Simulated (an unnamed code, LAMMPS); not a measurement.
**Gaps and forces of glassy 74TiO2-26ZrO2 (mol %) (105 atoms) up the ladder of functionals**

Aim: see how levels and forces of glassy 74TiO2-26ZrO2 (mol %) (105 atoms) change from semilocal to hybrid functionals, and at what cost.

Calculated with the unnamed code; Kohn-Sham DFT, PBE, PAW (set soft_2), plane waves.

This is a report of a sequence of runs, with most program output left out.

**1. The structure**

The cell holds 105 atoms: 26 Ti, 9 Zr and 70 O. Its edges and angles: a = 11.114 Å, b = 11.114 Å, c = 11.114 Å, α = 90.0°, β = 90.0°, γ = 90.0°. 105 atoms (26 Ti, 9 Zr, 70 O) placed at random at 3.98 g/cm³, melted at 4000 K for 10 ps at fixed volume with the Morse and Coulomb pair potential with partial charges (Pedone, Malavasi, Menziani, Cormack and Segre, J. Phys. Chem. B 110, 11780 (2006)). Quenched from 4000 K to 300 K at 50 K/ps and fixed volume, held 10 ps at zero pressure, then minimised at fixed cell.

What the set-up can't give: The quench rate of 50 K/ps far exceeds what a furnace or splat quench reaches, so expect more defects and frozen-in strain than in a real sample. The network of bonds at the start is that of the classical potential that made the cell, and needn't be the one that DFT or experiment would give. The Brillouin zone is sampled at Γ only, in a cell whose shortest periodic width is 11 Å.

**2. How the cell was made**

A classical potential supplies the starting structure, since it reaches far longer times than DFT.

This step: classical MD, Morse and Coulomb pair potential with partial charges (Pedone, Malavasi, Menziani, Cormack and Segre, J. Phys. Chem. B 110, 11780 (2006)) (LAMMPS 22 Jul 2025 - Update 4).

Contents of in.lmp:

```
# melt-quench of Ti26Zr9O70
units metal
atom_style charge
boundary p p p
region box block 0 10.9974 0 10.9974 0 10.9974
create_box 3 box
mass 1 47.8670   # Ti
mass 2 91.2240   # Zr
mass 3 15.9990   # O
create_atoms 1 random 26 704073 NULL overlap 1.5 maxtry 2000
create_atoms 2 random 9 704080 NULL overlap 1.5 maxtry 2000
create_atoms 3 random 70 704087 NULL overlap 1.5 maxtry 2000
pair_style hybrid/overlay pedone 5.5 coul/long 8.0
pair_coeff * * coul/long
pair_coeff 1 3 pedone 0.024235 2.254703 2.708943 1   # Ti-O
pair_coeff 2 3 pedone 0.206237 2.479675 2.436997 1   # Zr-O
pair_coeff 3 3 pedone 0.042395 1.379316 3.618701 22   # O-O
set type 1 charge 2.4
set type 2 charge 2.4
set type 3 charge -1.2
kspace_style pppm 1.0e-4
neigh_modify delay 0 every 1 check yes
thermo_style custom step time temp pe press density
thermo_modify norm yes
timestep 0.002
thermo 100
min_style cg
minimize 1e-4 1e-4 200 2000
reset_timestep 0
velocity all create 4000 704074 mom yes dist gaussian
fix lim all nve/limit 0.05
fix lan all langevin 4000 4000 0.2 704075 zero yes
thermo 500
run 1000 post no
# [... 10 lines left out ...]
thermo 1666
fix md all npt temp 300 300 0.2 iso 0 0 2
run 5000 post no
unfix md
thermo 100
min_style cg
minimize 0 1e-3 2000 20000
write_dump all custom glass.dump id type xs ys zs modify sort id
```

Run with:

```sh
$ lmp -in in.lmp -log none -nocite
```

**3. Plane-wave single point**

The first run fixes the reference, at a cutoff of 420 eV.

Contents of input.yaml:

```yaml
crystal:
  lattice:
    - [11.1141, 0.0, 0.0]
    - [0.0, 11.1141, 0.0]
    - [0.0, 0.0, 11.1141]
  atoms:
    - { symbol: Ti, position: [0.86794, 0.88598, 0.79764] }
    - { symbol: Ti, position: [0.87198, 0.57649, 0.70355] }
    - { symbol: Ti, position: [0.28944, 0.30289, 0.99778] }
    - { symbol: Ti, position: [0.88033, 0.68896, 0.41044] }
    - { symbol: Ti, position: [0.56203, 0.62562, 0.37892] }
    - { symbol: Ti, position: [0.28408, 0.20134, 0.29864] }
    - { symbol: Ti, position: [0.61877, 0.71051, 0.87126] }
    - { symbol: Ti, position: [0.40928, 0.48749, 0.81434] }
    - { symbol: Ti, position: [0.73941, 0.74602, 0.13237] }
    - { symbol: Ti, position: [0.22786, 0.91054, 0.59702] }
    - { symbol: Ti, position: [0.44268, 0.36643, 0.52713] }
    - { symbol: Ti, position: [0.16787, 0.47244, 0.63948] }
    - { symbol: Ti, position: [0.5669, 0.31727, 0.17208] }
    - { symbol: Ti, position: [0.02903, 0.46436, 0.01694] }
    - { symbol: Ti, position: [0.64154, 0.02974, 0.27175] }
    - { symbol: Ti, position: [0.45973, 0.8395, 0.11725] }
    - { symbol: Ti, position: [0.5972, 0.18873, 0.89358] }
    - { symbol: Ti, position: [0.86353, 0.99737, 0.49211] }
    - { symbol: Ti, position: [0.25878, 0.9665, 0.91889] }
    - { symbol: Ti, position: [0.60371, 0.11438, 0.57846] }
    - { symbol: Ti, position: [0.35249, 0.54996, 0.16994] }
    - { symbol: Ti, position: [0.10606, 0.95151, 0.31173] }
    - { symbol: Ti, position: [0.73723, 0.40501, 0.4385] }
    - { symbol: Ti, position: [0.7219, 0.47004, 0.93879] }
    - { symbol: Ti, position: [0.51029, 0.81253, 0.61233] }
    - { symbol: Ti, position: [0.79724, 0.2705, 0.6754] }
    - { symbol: Zr, position: [0.12299, 0.68726, 0.82745] }
    - { symbol: Zr, position: [0.02951, 0.78066, 0.09399] }
    - { symbol: Zr, position: [0.02941, 0.18367, 0.89063] }
    - { symbol: Zr, position: [0.06399, 0.43665, 0.34904] }
    - { symbol: Zr, position: [0.31581, 0.17536, 0.71159] }
    - { symbol: Zr, position: [0.84926, 0.02197, 0.0705] }
    - { symbol: Zr, position: [0.07696, 0.1994, 0.53206] }
    - { symbol: Zr, position: [0.21662, 0.68752, 0.38534] }
    - { symbol: Zr, position: [0.84712, 0.29718, 0.1918] }
    - { symbol: O, position: [0.70102, 0.04293, 0.44156] }
    - { symbol: O, position: [0.07484, 0.61931, 0.00198] }
    - { symbol: O, position: [0.94461, 0.74045, 0.8074] }
    - { symbol: O, position: [0.93934, 0.01406, 0.8878] }
    - { symbol: O, position: [0.06505, 0.39077, 0.53694] }
    - { symbol: O, position: [0.2718, 0.33975, 0.6111] }
    - { symbol: O, position: [0.30391, 0.46787, 0.03499] }
    - { symbol: O, position: [0.89718, 0.26546, 0.79667] }
    - { symbol: O, position: [0.46294, 0.13113, 0.82467] }
    - { symbol: O, position: [0.04032, 0.5386, 0.73014] }
    - { symbol: O, position: [0.67869, 0.27567, 0.53122] }
    - { symbol: O, position: [0.72642, 0.61653, 0.02792] }
    - { symbol: O, position: [0.37152, 0.9336, 0.02172] }
    - { symbol: O, position: [0.50842, 0.92635, 0.24526] }
    - { symbol: O, position: [0.77058, 0.56284, 0.39623] }
    - { symbol: O, position: [0.8943, 0.17435, 0.57009] }
    - { symbol: O, position: [0.68809, 0.1477, 0.71647] }
    - { symbol: O, position: [0.14083, 0.26356, 0.36104] }
    - { symbol: O, position: [0.87875, 0.66846, 0.57488] }
    - { symbol: O, position: [0.2141, 0.52581, 0.26637] }
    - { symbol: O, position: [0.55525, 0.4726, 0.4505] }
    - { symbol: O, position: [0.2811, 0.25475, 0.14933] }
    - { symbol: O, position: [0.86561, 0.83601, 0.01934] }
    - { symbol: O, position: [0.89045, 0.70707, 0.20829] }
    - { symbol: O, position: [0.93794, 0.19363, 0.05834] }
    - { symbol: O, position: [0.81587, 0.43134, 0.62523] }
    - { symbol: O, position: [0.86963, 0.85212, 0.4123] }
    - { symbol: O, position: [0.11662, 0.34233, 0.95736] }
    - { symbol: O, position: [0.49818, 0.26721, 0.0241] }
    - { symbol: O, position: [0.73669, 0.58797, 0.79792] }
    - { symbol: O, position: [0.71697, 0.83386, 0.81249] }
    - { symbol: O, position: [0.62909, 0.69248, 0.24687] }
    - { symbol: O, position: [0.4644, 0.45173, 0.66797] }
    - { symbol: O, position: [0.39922, 0.64667, 0.34634] }
    - { symbol: O, position: [0.99327, 0.42118, 0.16958] }
    - { symbol: O, position: [0.50362, 0.74196, 0.75592] }
    - { symbol: O, position: [0.00986, 0.04757, 0.41943] }
    - { symbol: O, position: [0.87992, 0.94575, 0.64586] }
    - { symbol: O, position: [0.33732, 0.33054, 0.8423] }
    - { symbol: O, position: [0.00835, 0.95814, 0.17024] }
    - { symbol: O, position: [0.89467, 0.35213, 0.36816] }
    - { symbol: O, position: [0.58245, 0.79298, 0.01701] }
    - { symbol: O, position: [0.23338, 0.04867, 0.28952] }
    [... 21 atom lines left out ...]
    - { symbol: O, position: [0.22566, 0.07811, 0.55565] }
    - { symbol: O, position: [0.69825, 0.09764, 0.98241] }
    - { symbol: O, position: [0.03068, 0.61769, 0.38888] }
    - { symbol: O, position: [0.37406, 0.70097, 0.11768] }
    - { symbol: O, position: [0.46393, 0.20322, 0.58881] }
    - { symbol: O, position: [0.65846, 0.34058, 0.84736] }
kpoints:
  mp_grid: { grid: [1, 1, 1] }
hamiltonian:
  xc: pbe
scf:
  occupations: { method: fermi_dirac, width: 0.05 }
output:
  forces: true
  stress: true
  populations: true
  dos:
    method: { smearing: { sigma: 0.08 } }
    de: 0.1
    projected: { site_lists: { O: [O], Ti: [Ti], Zr: [Zr] } }
  eigenvalues: true
  write_density: true
  write_potential: true
  volumetric_format: npy
```

Run with:

```sh
$ dft run input.yaml --threads 4 --pin off --max-ram 8192MiB --backend cpu --events-out ev --progress --plain --runs-dir out
```

Wall time 21 s (4 threads of Intel Xeon Platinum 8488C (Sapphire Rapids), shared host); peak memory 2.3 GiB.

Read from the output:

| Property | Result |
| --- | --- |
| free energy | -142508.9454 eV |
| free energy per atom | -1357.2281 eV/atom |
| SCF cycles | 12 |
| pressure | 1.853 GPa |
| r.m.s. force component | 0.544 eV/Å |
| longest force | 2.016 eV/Å |
| Fermi energy | 7.91 eV |
| gap (highest filled to lowest empty level) | 2.425 eV |
| spilling of the projection | 0.003647 |

The r.m.s. force component of 0.54 eV/Å and the pressure of 1.9 GPa set the scale for the differences below.

**4. Functional HSE06**

HSE06 mixes in a quarter of exact exchange at short range, which counters self-interaction, at a higher cost.

This step: Kohn-Sham DFT, HSE06, PAW (set soft_2), plane waves (unnamed code).

Edit input.yaml of step 3 so:

```diff
@@ -10,3 +10,3 @@
 hamiltonian:
-  xc: pbe
+  xc: hse06
 scf:
@@ -22,4 +22 @@
   eigenvalues: true
-  write_density: true
-  write_potential: true
-  volumetric_format: npy
```

Run time: 7.4 min. Hardware: 4 threads; peak memory 5.7 GiB.

The program notes that the exchange threshold is loose for the stress and the SCF threshold is loose for the stress.

Forces differ from the reference by 142 meV/Å r.m.s., 26 % of their size; the pressure by -5.8 GPa and the gap by +1.5 eV. It took 7.4 min and 28 cycles; the reference's time can't be set against it, since the two runs asked for unlike analyses.

The run gave:

```yaml
free_energy: -142505.7754 eV
free_energy_per_atom: -1357.1979 eV/atom
scf_cycles: 28
pressure: -3.943 GPa
r_m_s_force_component: 0.5405 eV/Å
longest_force: 2.275 eV/Å
fermi_energy: 7.71 eV
spacing_of_highest_filled_and_lowest_empty_level: 3.944 eV
spilling_of_the_projection: 0.004272
```

Length of the force by element and coordination:

| element | coordination | atoms | mean length of the force (eV/Å) | spread | least | most |
| --- | --- | --- | --- | --- | --- | --- |
| O | all | 70 | 0.715 | 0.316 | 0.0894 | 1.50 |
| O | 2 | 25 | 0.698 | 0.348 | 0.169 | 1.50 |
| O | 3 | 43 | 0.722 | 0.297 | 0.0894 | 1.33 |
| O | 4 | 2 | 0.768 | 0.257 | 0.511 | 1.02 |
| Ti | all | 26 | 0.955 | 0.460 | 0.244 | 1.87 |
| Ti | 4 | 6 | 0.925 | 0.384 | 0.244 | 1.46 |
| Ti | 5 | 14 | 0.984 | 0.462 | 0.384 | 1.81 |
| Ti | 6 | 6 | 0.916 | 0.516 | 0.362 | 1.87 |
| Zr | all | 9 | 1.37 | 0.595 | 0.358 | 2.28 |
| Zr | 6 | 6 | 1.46 | 0.689 | 0.358 | 2.28 |
| Zr | 7 | 3 | 1.19 | 0.257 | 0.934 | 1.54 |

Löwdin charges by element and coordination (they lack the spilled electrons, 0.034 e an atom on average):

| element | coordination | atoms | mean charge (e) | spread | least | most |
| --- | --- | --- | --- | --- | --- | --- |
| O | all | 70 | -0.722 | 0.0451 | -0.796 | -0.615 |
| O | 2 | 25 | -0.676 | 0.0319 | -0.743 | -0.615 |
| O | 3 | 43 | -0.746 | 0.029 | -0.796 | -0.679 |
| O | 4 | 2 | -0.768 | 0.0043 | -0.773 | -0.764 |
| Ti | all | 26 | 1.52 | 0.0236 | 1.47 | 1.57 |
| Ti | 4 | 6 | 1.50 | 0.0158 | 1.47 | 1.51 |
| Ti | 5 | 14 | 1.52 | 0.0221 | 1.49 | 1.57 |
| Ti | 6 | 6 | 1.52 | 0.0238 | 1.47 | 1.54 |
| Zr | all | 9 | 1.63 | 0.0246 | 1.58 | 1.67 |
| Zr | 6 | 6 | 1.64 | 0.0201 | 1.62 | 1.67 |
| Zr | 7 | 3 | 1.62 | 0.0253 | 1.58 | 1.64 |

Density of states as counts of states in windows of 1 eV (from the Fermi level), total and the larger projections:

| from (eV) | to (eV) | total | O p | Ti d | Zr d |
| --- | --- | --- | --- | --- | --- |
| -10 | -8 | 0.0 | 0.0 | 0.0 | 0.0 |
| -8 | -7 | 20.1 | 14.1 | 2.9 | 1.8 |
| -7 | -6 | 95.2 | 68.1 | 17.3 | 5.5 |
| -6 | -5 | 87.6 | 67.6 | 13.4 | 3.1 |
| -5 | -4 | 84.0 | 70.6 | 8.1 | 2.3 |
| -4 | -3 | 83.9 | 75.1 | 5.1 | 1.5 |
| -3 | -2 | 48.1 | 44.6 | 2.0 | 0.6 |
| -2 | -1 | 1.1 | 1.1 | 0.0 | 0.0 |
| -1 | 1 | 0.0 | 0.0 | 0.0 | 0.0 |
| 1 | 2 | 4.6 | 0.2 | 4.0 | 0.3 |
| 2 | 3 | 63.8 | 5.1 | 50.7 | 5.4 |
| 3 | 4 | 80.9 | 10.4 | 51.8 | 13.4 |

The curve was stored every 0.100 eV, coarse against its broadening of 0.08 eV, so these counts are rough.

Between -26 and -10 eV lie 140 more states.

The stored curve holds about 560 of the 840 electrons; the rest, give or take the few that broadening carries across the Fermi level, lie in deeper levels below its range.

The levels nearest the highest filled one (over half full), pooled over k-points and spins:

| level less the highest filled one (eV) | occupation |
| --- | --- |
| -0.350 | 2 |
| -0.328 | 2 |
| -0.244 | 2 |
| -0.203 | 2 |
| -0.126 | 2 |
| 0 | 2 |
| 3.94 | 0 |
| 3.95 | 0 |
| 3.98 | 0 |
| 4.08 | 0 |
| 4.11 | 0 |
| 4.15 | 0 |

**5. Functional r2SCAN (500 eV)**

The meta-GGA r2SCAN uses the kinetic energy density as well as the density and its gradient. Besides, the cutoff goes from 420 to 500 eV.

This step: Kohn-Sham DFT, r2SCAN, PAW (set soft_2), plane waves (unnamed code).

Edit input.yaml of step 4 so:

```diff
@@ -10,3 +10,3 @@
 hamiltonian:
-  xc: hse06
+  xc: r2scan
 scf:
```

It took 51 s on 4 threads; peak memory 4.8 GiB; 3.3 min of CPU time.

Forces differ from the reference by 49 meV/Å r.m.s., 8.9 % of their size; the pressure by -3.8 GPa and the gap by +0.32 eV. It took 51 s and 13 cycles; the reference's time can't be set against it, since the two runs asked for unlike analyses.

**6. Functional LDA**

LDA has no gradient correction and tends to overbind.

This step: Kohn-Sham DFT, LDA, PAW (set soft_2), plane waves (unnamed code).

Edit input.yaml of step 5 so:

```diff
@@ -10,3 +10,3 @@
 hamiltonian:
-  xc: r2scan
+  xc: lda
 scf:
```

Run time: 20 s. Hardware: 4 threads; peak memory 2.2 GiB; 75 s of CPU time.

Forces differ from the reference by 140 meV/Å r.m.s., 26 % of their size; the pressure by -9.7 GPa and the gap by -0.055 eV.

**7. Functional PBE0**

PBE0 mixes in a quarter of exact exchange at all ranges.

This step: Kohn-Sham DFT, PBE0, PAW (set soft_2), plane waves (unnamed code).

Edit input.yaml of step 6 so:

```diff
@@ -10,3 +10,3 @@
 hamiltonian:
-  xc: lda
+  xc: pbe0
 scf:
```

It took 7.2 min on 4 threads; peak memory 5.7 GiB; 27 min of CPU time.

Forces differ from the reference by 143 meV/Å r.m.s., 26 % of their size; the pressure by -5.9 GPa and the gap by +2.3 eV. It took 7.2 min and 25 cycles; the reference's time can't be set against it, since the two runs asked for unlike analyses.

**8. Functional PBEsol**

PBEsol restores the gradient expansion of exchange for slowly varying densities and usually gives shorter bonds in solids than PBE.

This step: Kohn-Sham DFT, PBEsol, PAW (set soft_2), plane waves (unnamed code).

Edit input.yaml of step 7 so:

```diff
@@ -10,3 +10,3 @@
 hamiltonian:
-  xc: pbe0
+  xc: pbesol
 scf:
```

It took 21 s on 4 threads; peak memory 2.3 GiB; 80 s of CPU time.

Forces differ from the reference by 68 meV/Å r.m.s., 13 % of their size; the pressure by -5.1 GPa and the gap by -0.0095 eV.

**9. Other settings**

Changed here: basis.precision = "f64", basis.xc_grid = 4, scf.eigensolver.kind = "davidson" and scf.lower_state_search = "off".

This step: Kohn-Sham DFT, PBE, PAW (set soft_2), plane waves (unnamed code).

input.yaml, the sections that differ from step 8:

```yaml
hamiltonian:
  xc: pbe
scf:
  occupations: { method: fermi_dirac, width: 0.05 }
  eigensolver: { kind: davidson }
  lower_state_search: "off"
output:
  forces: true
  stress: true
  populations: true
  dos:
    method: { smearing: { sigma: 0.1 } }
    de: 0.1
    projected: { site_lists: { O: [O], Ti: [Ti], Zr: [Zr] } }
  eigenvalues: true
basis:
  xc_grid: 4
  precision: f64
# crystal, kpoints: as in step 8
```

Wall time 46 s (4 threads); peak memory 3.5 GiB; 2.8 min of CPU time.

Forces differ from the reference by 0.014 meV/Å r.m.s., 0.0025 % of their size. It took 46 s and 12 cycles; the reference's time can't be set against it, since the two runs asked for unlike analyses.

**10. Cost against change**

Differences are against the plane-wave reference (Kohn-Sham DFT, PBE, PAW (set soft_2), plane waves), whose r.m.s. force component is 0.544 eV/Å. Energies are set beside the reference only for runs with its functional, potentials and electron count. Times are for 4 threads of Intel Xeon Platinum 8488C (Sapphire Rapids), shared host. The reference's time includes grids, which some other runs skip.

| run | Δ force, r.m.s. (meV/Å) | share of r.m.s. force (%) | Δ energy (meV/atom) | Δ pressure (GPa) | Δ gap (eV) | cycles | time | host memory (GiB) |
| --- | --- | --- | --- | --- | --- | --- | --- | --- |
| reference | - | - | - | - | - | 12 | 21 s | 2.3 |
| functional HSE06 | 142 | 26.0 | - | -5.80 | 1.52 | 28 | 7.4 min | 5.7 |
| functional r2SCAN (500 eV) | 48.6 | 8.94 | - | -3.75 | 0.322 | 13 | 51 s | 4.8 |
| functional LDA | 140 | 25.8 | - | -9.71 | -0.0552 | 13 | 20 s | 2.2 |
| functional PBE0 | 143 | 26.2 | - | -5.87 | 2.28 | 25 | 7.2 min | 5.7 |
| functional PBEsol | 68.2 | 12.5 | - | -5.08 | -0.0095 | 13 | 21 s | 2.3 |
| basis.precision = "f64", basis.xc_grid = 4, scf.eigensolver.kind = "davidson" and scf.lower_state_search = "off" | 0.014 | 0.0025 | -0.0075 | 0 | 1.0e-4 | 12 | 46 s | 3.5 |

(Part 1 of 2 ends here.)

[Logs are printed without paths, hosts, clocks, repeated set-up lines and the standing remarks that a program may print on its own settings, such as how far it seeks lower states.]

[Hosts, paths, dates, database ids (printed as entryN), source tags and the programs' standing remarks are cut or masked in the printed files.]
